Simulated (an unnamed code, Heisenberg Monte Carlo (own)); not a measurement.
# LaCo2As2: checking a spin model with pencil and paper

The couplings of LaCo2As2 come from one DFT run. What ordering temperature do they give in mean field, and can the program's values be reproduced by hand?

Program: the unnamed code. Level of theory: PBEsol; plane-wave spin-polarised DFT, collinear, default PAW files, exchange couplings from one run's states. Results are calculated unless marked as measured.

In doubt: couplings from runs with rigid moments are approximate, which bears on exchange couplings and what follows from them; warnings of the run leave room for a lower electronic state (unnamed code), so energies may not be the lowest and differences between runs may mislead.

## Step 1: Set-up

The structure is tetragonal, space group I4/mmm (No. 139). Conventional cell: a = 4.044 Å, b = 4.044 Å, c = 10.520 Å, α = 90.00°, β = 90.00°, γ = 90.00°. La has 10 As at 3.21 to 3.81 Å and 8 Co at 3.32 Å nearest. Nearest to Co lie 4 As at 2.34 Å and 4 Co at 2.86 Å and 4 La at 3.32 Å. Nearest to As lie 4 Co at 2.34 Å and 5 As at 2.90 to 3.71 Å and 5 La at 3.21 to 3.81 Å. Farther neighbours are not listed.

## Step 2: What the run gave

Contents of input.yaml:

```yaml
crystal:
  lattice:
    - [-2.0222, 2.0222, 5.26]
    - [2.0222, -2.0222, 5.26]
    - [2.0222, 2.0222, -5.26]
  atoms:
    - { symbol: La, position: [0.0, 0.0, 0.0] }
    - { symbol: Co, position: [0.75, 0.25, 0.5], spin: 0.8 }
    - { symbol: Co, position: [0.25, 0.75, 0.5], spin: 0.8 }
    - { symbol: As, position: [0.36199, 0.36199, 0.0] }
    - { symbol: As, position: [0.63801, 0.63801, 0.0] }
magnetization:
  spin_polarized: true
kpoints:
  mp_grid: { grid: [14, 14, 14] }
  band_path:
    path:
      - [0.0, 0.0, 0.0]
      - [0.0, 0.0, 0.5]
      - [0.25, 0.25, 0.25]
      - [0.0, 0.5, 0.0]
      - [0.0, 0.0, 0.0]
      - [0.5, 0.5, -0.5]
      - [0.2869501948, 0.7130498052, -0.2869501948]
    npoints: 11
hamiltonian:
  xc: pbesol
scf:
  occupations: { method: fermi_dirac, width: 0.05 }
  lower_state_search: "off"
output:
  write_bands: true
  eigenstates:
    nscf_kmesh: { grid: [14, 14, 14] }
    top_band: c57
    exchange_couplings: { magnetic: [{ species: Co }] }
checkpoint:
  read: ground.run
```

The run is started by

```console
> dft run input.yaml --threads 4 --pin off --max-ram 8192MiB --backend cpu --events-out ev --progress --plain --runs-dir out
```

Numbers of over 12 decimals in the logs are rounded to 6 here.

The program printed:

```text
[...]
k-point 0 ↑: bands = [... 34 lower, 13.8448, 13.9170, 14.1350, 14.2644, 16.0005, 16.0005, 16.9221, 17.3461, ... 4 higher]
  k-point 1 ↑: bands = [... 34 lower, 13.8128, 13.8607, 14.2332, 14.2957, 15.6349, 16.1391, 17.0213, 17.3423, ... 4 higher]
  k-point 2 ↑: bands = [... 34 lower, 13.7284, 13.7321, 14.3621, 14.3739, 15.0974, 16.4806, 17.2152, 17.3047, ... 4 higher]
  k-point 243 ↓: bands = [... 34 lower, 14.7128, 14.7128, 15.4680, 15.7235, 15.8947, 16.8567, 17.1506, 17.1506, ... 4 higher]
[key lines of the parts left out:]
SCF converged after 2 iterations
Magnetization: 1.6269 μB (38.3135 up, 36.6865 down)
Free energy (F): -25977.262740 eV
Fermi energy:    15.085583 eV
```

Wall time 92 s (4 threads of Intel Xeon 6975P-C (Granite Rapids), shared host); peak memory 2.5 GiB.

No rotation is typed; constrained moments failed or did not fit here, and the run fell back to rigid ones.

This run about the ferromagnetic state, at rigid moments, gave the couplings below. The convention is E = −Σ J_ij e_i·e_j over ordered pairs of unit vectors, so every pair counts twice and J > 0 favours parallel moments. The Co atoms that carry the moments see the same couplings, so one of them stands for all; s is +1 for neighbours whose moment is parallel in this state and −1 for opposed ones.

```csv
distance (Å),neighbours z,s,J (meV)
2.86,4,+1,9.02
4.04,4,+1,-0.00703
5.26,2,+1,-0.0554
5.72,4,+1,1.4
5.99,8,+1,0.00285
6.39,8,+1,-0.208
6.64,4,+1,-0.154
6.64,4,+1,0.354
7.77,8,+1,0.106
8.09,4,+1,0.00909
8.28,16,+1,0.0737
```

Shells beyond 8.28 Å are left out: from this cut on the running sum stays, over the next shells, within 2.5 % of the sum out to 11.8 Å, so closeness to the program's value is partly built in; the exercise shows the formula.

## Step 3: The molecular field

Replace the neighbours of one spin by their thermal mean, ⟨e_j⟩ = s_j m ẑ. Since each pair enters the energy twice, the spin feels E = −h e_z with h = 2 J₀ m and J₀ = Σ z s J. A classical unit vector in this field has m = L(h/k_BT), and the Langevin function starts as L(x) ≈ x/3. A solution with m ≠ 0 first appears where 2 J₀/(3 k_BT) = 1.

| distance (Å) | z × s × J | term (meV) | running J₀ (meV) | 2 J₀/3k_B (K) |
| --- | --- | --- | --- | --- |
| 2.86 | 4 × (+1) × (9.02) | 36.1 | 36.1 | 279 |
| 4.04 | 4 × (+1) × (-0.00703) | -0.0281 | 36.1 | 279 |
| 5.26 | 2 × (+1) × (-0.0554) | -0.111 | 35.9 | 278 |
| 5.72 | 4 × (+1) × (1.4) | 5.6 | 41.5 | 321 |
| 5.99 | 8 × (+1) × (0.00285) | 0.0228 | 41.6 | 322 |
| 6.39 | 8 × (+1) × (-0.208) | -1.66 | 39.9 | 309 |
| 6.64 | 4 × (+1) × (-0.154) | -0.616 | 39.3 | 304 |
| 6.64 | 4 × (+1) × (0.354) | 1.42 | 40.7 | 315 |
| 7.77 | 8 × (+1) × (0.106) | 0.848 | 41.5 | 321 |
| 8.09 | 4 × (+1) × (0.00909) | 0.0364 | 41.6 | 322 |
| 8.28 | 16 × (+1) × (0.0737) | 1.18 | 42.8 | 331 |

With k_B = 0.08617 meV/K: T = 2 × 42.76 / (3 × 0.08617) = 331 K. The program, summing all shells, gives 331 K.

## Step 4: Energies of other orders

The energy of a collinear order is −Σ z s J a spin, with the signs s of that order. Summed by program over every pair out to 11.8 Å, against the free energies of self-consistent runs at a smearing of 0.05 eV (meV a magnetic atom, above «ferro ++»; q in fractions of the reciprocal vectors of the smallest cell):

| typed order | from the couplings | self-consistent | largest moment (μB) |
| --- | --- | --- | --- |
| antiferro q=(1/2,1/2,1/2) +−+− | 6.50 | 8.26 | 0.75 |
| antiferro q=(0,0,1/2) +−+− | 37.3 | 44.8 | 0.60 |

## Step 5: Outcome

| Item | Value |
| --- | --- |
| J₀ from the table | 42.8 meV |
| mean-field temperature by hand | 331 K |
| mean-field temperature of the program | 331 K |

What this shows: The table gives J₀ = 42.8 meV and a mean-field temperature of 331 K, 0.047 % from the program's value. Summed by distance, the neighbours at 2.86 Å support the order most, with 36.1 meV. The negative terms, 4 of 11, work against the order and lower J₀ by 2.42 meV together. The couplings miss the energies of the other orders by up to 21 %; leaving out the last 1 Å of pairs moves the sums by up to 0.416 meV. Fluctuations lower the estimate: 209 K by Monte Carlo (own code), smoothed heat-capacity peak and 229 K by its susceptibility peak, against 331 K in mean field.

Caveats: In sibling runs with other settings (the functional; 4 of 4 at rigid moments) the mean-field temperature, where this order stays the lowest by its couplings, runs from 283 to 361 K; it is not, or not firmly, in 1 (r²SCAN). This exercise is set only for crystals whose listed pairs give the program's mean-field value within 4 %, so that agreement is no test of the method. Temperatures are for classical spins of fixed length. Couplings at rigid moments can miss size and sign. Moments collapsed or turned in other starts, so a Heisenberg model is a rough guide here. The cell is a database entry; whether it is the phase that this substance takes at low temperature was not checked, so the results belong to this structure alone. The program's own search for lower states was off in the run that this rests on.

[Logs and program files are shortened in this print: banners, set-up blocks, solver, clock and traceback lines can be left out without a mark of their own.]

[Logs are printed without paths, hosts, clocks, repeated set-up lines and the standing remarks that a program may print on its own settings, such as how far it seeks lower states.]

[Hosts, paths, dates, database ids (printed as entryN), source tags and the programs' standing remarks are cut or masked in the printed files.]

[Where a cell is said to come from a database of computed structures, the database is the Materials Project.]
